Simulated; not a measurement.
# Simulated XPS, UPS and emission spectra of PtTe2, part 3 of 3

Wanted: projected DOS of PtTe2, weighted into photoemission and X-ray emission spectra, at several levels of theory.

What experiments report for this system:
- Band energy, type-II Dirac point, binding energy below Fermi level: 0.8 eV (ARPES (earlier work); rounded literature ARPES value quoted in the introduction). Quoted in “Topological Type-II Dirac Fermions Approaching the Fermi Level in a Transition Metal Dichalcogenide NiTe2”, 2018, arxiv:1808.07610.
- Band energy, new 3D Dirac-like dispersion, seen near kz of D, relative to Fermi level: -1.4 eV (ARPES; flux-grown single crystal; Dirac-like feature marked by arrow in ARPES map; energy belongs to a kz near the bulk Dirac point D). “New three-dimensional dispersion in the type-II Dirac semimetals PtTe2 and PdTe2 revealed through Angle Resolved Photoemission Spectroscopy”, 2024, arxiv:2312.15371.
- Band energy, type-II Dirac point, depth below the Fermi level: 0.8 eV (observed value quoted from earlier work; Rounded literature value quoted in passing; depth is relative to the Fermi level, so it depends on the doping of the cited sample.). Quoted in “Defect-induced helicity dependent terahertz emission in Dirac semimetal PtTe2 thin films”, 2024, pmc:10960839.

DFT, PBE, plane-wave PAW, default files, scalar-relativistic (the session's first sound run).

So far. Step 2 (Self-consistent run, DOS and bands): At the Fermi level the DOS is 1.06 states/eV a cell, and on the broadened curves Te 5p holds 61 % of the total there.

The database entry behind the starting cell differs from later determinations by our own check (about 0.4 % short, ideal inner coordinate), so it need not match the best structure at ambient conditions.

## (5) Another set of PAW files (continued)

Electronic bands along the path, in eV, zero at the Fermi level; # counts the bands kept:

| point | #8 | #9 | #10 | #11 | #12 | #13 | #14 | #15 |
| --- | --- | --- | --- | --- | --- | --- | --- | --- |
| Γ | -2.77 | -0.65 | -0.65 | 1.10 | 1.10 | 1.30 | 2.69 | 4.36 |
| halfway | -3.56 | -2.40 | -1.97 | -1.05 | 1.35 | 1.97 | 3.65 | 5.81 |
| M | -3.70 | -3.63 | -3.54 | -2.96 | 0.19 | 2.56 | 3.66 | 5.35 |
| halfway | -3.75 | -3.08 | -2.94 | -1.85 | -0.04 | 1.09 | 3.27 | 5.17 |
| K | -3.92 | -2.24 | -2.08 | -2.08 | -0.20 | -0.20 | 2.83 | 6.51 |
| halfway | -3.70 | -2.67 | -2.53 | -0.15 | 0.65 | 1.56 | 3.83 | 5.31 |
| Γ | -2.77 | -0.65 | -0.65 | 1.10 | 1.10 | 1.30 | 2.69 | 4.36 |
| halfway | -2.68 | -0.96 | -0.96 | 0.03 | 1.65 | 1.65 | 3.17 | 5.22 |
| A | -2.38 | -1.41 | -1.21 | -1.21 | 2.24 | 2.24 | 4.09 | 5.05 |
| halfway | -3.39 | -1.67 | -1.46 | -1.03 | 0.72 | 0.81 | 3.44 | 5.21 |
| L | -3.67 | -3.40 | -2.77 | -0.85 | 0.57 | 1.35 | 4.28 | 4.33 |
| halfway | -3.75 | -3.69 | -2.74 | -2.15 | 1.62 | 2.16 | 4.72 | 5.33 |
| H | -4.18 | -3.75 | -2.85 | -2.85 | 2.40 | 2.40 | 5.94 | 6.87 |
| halfway | -3.52 | -1.97 | -1.80 | -1.32 | 0.28 | 1.56 | 4.52 | 5.12 |
| A | -2.38 | -1.41 | -1.21 | -1.21 | 2.24 | 2.24 | 4.09 | 5.05 |
| jump to L | -3.67 | -3.40 | -2.77 | -0.85 | 0.57 | 1.35 | 4.28 | 4.33 |
| halfway | -3.68 | -3.49 | -3.22 | -1.87 | 1.27 | 1.45 | 3.21 | 4.22 |
| M | -3.70 | -3.63 | -3.54 | -2.96 | 0.19 | 2.56 | 3.66 | 5.35 |
| jump to H | -4.18 | -3.75 | -2.85 | -2.85 | 2.40 | 2.40 | 5.94 | 6.87 |
| halfway | -3.93 | -3.15 | -2.56 | -2.56 | 1.04 | 1.04 | 4.32 | 6.73 |
| K | -3.92 | -2.24 | -2.08 | -2.08 | -0.20 | -0.20 | 2.83 | 6.51 |

Of the projections kept (Pt s, Pt p, Pt d, Te s, Te p, not projected), the largest for each band there; the rest of the weight can lie on other orbitals:

| point | #8 | #9 | #10 | #11 | #12 | #13 | #14 | #15 |
| --- | --- | --- | --- | --- | --- | --- | --- | --- |
| Γ | Pt d 0.70 | Te p 0.90 | Te p 0.90 | Te p 0.67 | Te p 0.67 | Te p 0.92 | Pt p 0.60 | Pt s 0.53 |
| M | Pt d 0.94 | Te p 0.91 | Te p 0.87 | Pt d 0.54 | Te p 0.49 | Te p 0.74 | not projected 0.35 | Pt p 0.68 |
| K | Pt d 0.98 | Te p 0.85 | Te p 0.57 | Te p 0.57 | Pt d 0.42 | Pt d 0.42 | Pt s 0.47 | not projected 0.82 |
| Γ | Pt d 0.70 | Te p 0.90 | Te p 0.90 | Te p 0.67 | Te p 0.67 | Te p 0.92 | Pt p 0.60 | Pt s 0.53 |
| A | Te p 0.85 | Te p 0.37 | Te p 0.96 | Te p 0.96 | Te p 0.69 | Te p 0.69 | Pt p 0.37 | Pt p 0.85 |
| L | Pt d 0.98 | Pt d 0.78 | Te p 0.86 | Te p 0.76 | Te p 0.66 | Te p 0.45 | Te p 0.46 | Pt p 0.43 |

The DOS has structure finer than the step of the table below, so its rows give means over 1 eV, whole bins alone (the curve runs from -15.9 to 7.62 eV). Peaks (eV: height): total -12.0: 4.80, -5.5: 4.87, -4.3: 7.56, -3.7: 7.85; Pt 5d -5.6: 2.54, -4.3: 5.57, -3.7: 6.66; Te 5p -5.9: 1.77, -5.5: 2.03, -4.4: 1.73, -1.9: 1.66; Te 5s -12.0: 3.54; Pt 6p -12.0: 0.665, 5.2: 0.681, 6.3: 0.711, 7.1: 0.799.

DOS against E, zero at the Fermi level; means over each step; values in states/eV/cell:

| E (eV) | total | Pt 5d | Te 5p | Te 5s | Pt 6p | Pt 6s |
| --- | --- | --- | --- | --- | --- | --- |
| -15 | 0 | 0 | 0 | 0 | 0 | 0 |
| -14 | 0.398 | 0.00281 | 0.0201 | 0.216 | 0.0767 | 0.0820 |
| -13 | 0.951 | 0.0197 | 0.0418 | 0.542 | 0.262 | 0.0847 |
| -12 | 2.35 | 0.182 | 0.0524 | 1.70 | 0.381 | 0.0375 |
| -11 | 0.299 | 0.0215 | 0.00567 | 0.236 | 0.0336 | 0.00147 |
| -10 | 0 | 0 | 0 | 0 | 0 | 0 |
| -9 | 0 | 0 | 0 | 0 | 0 | 0 |
| -8 | 0.00613 | 0.00105 | 0.00395 | 1.1e-4 | 2.5e-5 | 9.7e-4 |
| -7 | 1.47 | 0.335 | 0.859 | 0.0436 | 0.0390 | 0.187 |
| -6 | 3.44 | 1.61 | 1.53 | 0.0671 | 0.133 | 0.0866 |
| -5 | 2.59 | 1.36 | 0.960 | 0.0953 | 0.0612 | 0.0987 |
| -4 | 4.13 | 3.14 | 0.726 | 0.0776 | 0.0596 | 0.103 |
| -3 | 2.73 | 1.29 | 1.15 | 0.0796 | 0.116 | 0.0742 |
| -2 | 2.12 | 0.619 | 1.28 | 0.0733 | 0.117 | 0.0220 |
| -1 | 1.17 | 0.168 | 0.858 | 0.0420 | 0.0812 | 0.0117 |
| 0 | 1.05 | 0.286 | 0.606 | 0.0780 | 0.0425 | 0.0173 |
| 1 | 1.88 | 0.475 | 1.17 | 0.0880 | 0.0680 | 0.0327 |
| 2 | 1.40 | 0.311 | 0.972 | 0.0321 | 0.0380 | 0.0162 |
| 3 | 0.343 | 0.0110 | 0.0909 | 0.0124 | 0.0383 | 0.129 |
| 4 | 1.50 | 0.0455 | 0.389 | 0.0558 | 0.244 | 0.509 |
| 5 | 1.64 | 0.0242 | 0.251 | 0.104 | 0.432 | 0.226 |
| 6 | 1.39 | 0.0117 | 0.101 | 0.0647 | 0.480 | 0.0349 |
| 7 | 2.06 | 0.0142 | 0.161 | 0.0861 | 0.674 | 0.0380 |

Side by side:

| quantity | this run | base run | difference |
| --- | --- | --- | --- |
| DOS at the Fermi level (states/eV/cell) | 1.0665 | 1.0593 | 0.00720 |

## (6) Other settings

This step: DFT, PBE, plane-wave PAW, default files, scalar-relativistic; changed: hamiltonian.dispersion = "d4", hamiltonian.pseudopotentials = {"kind": "nc", "accuracy": "standard"}, crystal.symmetry = {"detect": false}.

Other settings are tried.

input.yaml reads:

```yaml
crystal:
  lattice:
    - [4.01, 0.0, 0.0]
    - [-2.005, 3.4727618692, 0.0]
    - [0.0, 0.0, 5.201]
  atoms:
    - { symbol: Pt, position: [0.0, 0.0, 0.0] }
    - { symbol: Te, position: [0.6666666667, 0.3333333333, 0.75] }
    - { symbol: Te, position: [0.3333333333, 0.6666666667, 0.25] }
  symmetry: { detect: false }
kpoints:
  mp_grid: { grid: [6, 6, 6] }
scf:
  occupations: { method: fermi_dirac, width: 0.02 }
  n_extra_bands: 10
hamiltonian:
  xc: pbe
  pseudopotentials: { kind: nc, accuracy: standard }
  dispersion: d4
output:
  forces: true
  stress: true
  dos:
    projected: true
    de: 0.05
    e_range: [-30, 12]
    nscf_kmesh: { grid: [12, 12, 10] }
```

On the command line:

```console
dft run input.yaml --threads 2 --pin off --max-ram 4096MiB --backend cpu --events-out ev --progress --plain --runs-dir out
```

It took 2.3 min on 2 threads of Arm Neoverse V2, shared host; peak memory 3.4 GiB.

The run was cut off at the time limit after its SCF cycle had converged; no result of it is taken.

## (7) Summary of results

```json
{"least gap on the mesh and the path": "under 0.05 eV or none", "strongest listed peak within 13 eV of the zero, at 1486.7 eV": "4.3 eV binding, mostly Pt 5d", "strongest listed peak within 13 eV of the zero, at 21.2 eV": "4.3 eV binding, mostly Pt 5d", "Pt 5d centre of the filled part": "-4.56 eV (8.9 states an atom)", "PBE (11 s on 2 threads)": "no clear gap, highest Al Kα peak within 13 eV at 4.3 eV (Pt 5d)", "spin–orbit (2.4 min on 2 threads)": "no clear gap, highest Al Kα peak within 13 eV at 3.7 eV (Pt 5d)", "LDA (11 s on 2 threads)": "no clear gap, highest Al Kα peak within 13 eV at 4.3 eV (Pt 5d)", "another set of paw files (17 s on 2 threads)": "no clear gap, highest Al Kα peak within 13 eV at 4.3 eV (Pt 5d)"}
```

PtTe2 is without a gap at the base level, and its valence spectrum changes with photon energy as the shells' cross sections do. At 21.2 eV the valence spectrum has its highest listed peaks within 10.8 eV at 2.9 eV (Pt 5d), 3.8 eV (Pt 5d), 4.3 eV (Pt 5d), 5.6 eV (Pt 5d) and 5.8 eV (Pt 5d). At 1486.7 eV the valence spectrum has its highest listed peaks within 13 eV at 2.9 eV (Pt 5d), 3.8 eV (Pt 5d), 4.3 eV (Pt 5d), 5.6 eV (Pt 5d) and 5.8 eV (Pt 5d). The shell named is the one with most of the intensity, cross sections included, not always the one with most states there. In the main run, from 1486.7 eV towards hard X-rays the Te 5s share grows by 11 points, as its cross section falls more slowly with photon energy than those of the shells it gains on. No difference from the measured values is worked out, since they weren't matched one to one with these outputs. At 21.2 eV the area is led by Pt 5d (74 %), at 8047.8 eV by Pt 5d (55 %). Kohn–Sham levels aren't quasiparticle energies, so peak positions are approximate. Each run has its own recipe for the spectra (widths, photon energies, in some runs the light), so peak heights and places can differ between runs for that reason too.

[Logs are printed without paths, hosts, clocks, repeated set-up lines and the standing remarks that a program may print on its own settings, such as how far it seeks lower states.]

[Hosts, paths, dates, database ids (printed as entryN), source tags and the programs' standing remarks are cut or masked in the printed files.]

[Maps of the electrostatic potential energy from the program leave out the sawtooth potential of an applied field or a dipole correction, so their vacuum need not be flat; work functions include it.]

[Peak lists hold at most the 14 tallest peaks of each spectrum; further lines can be left out.]
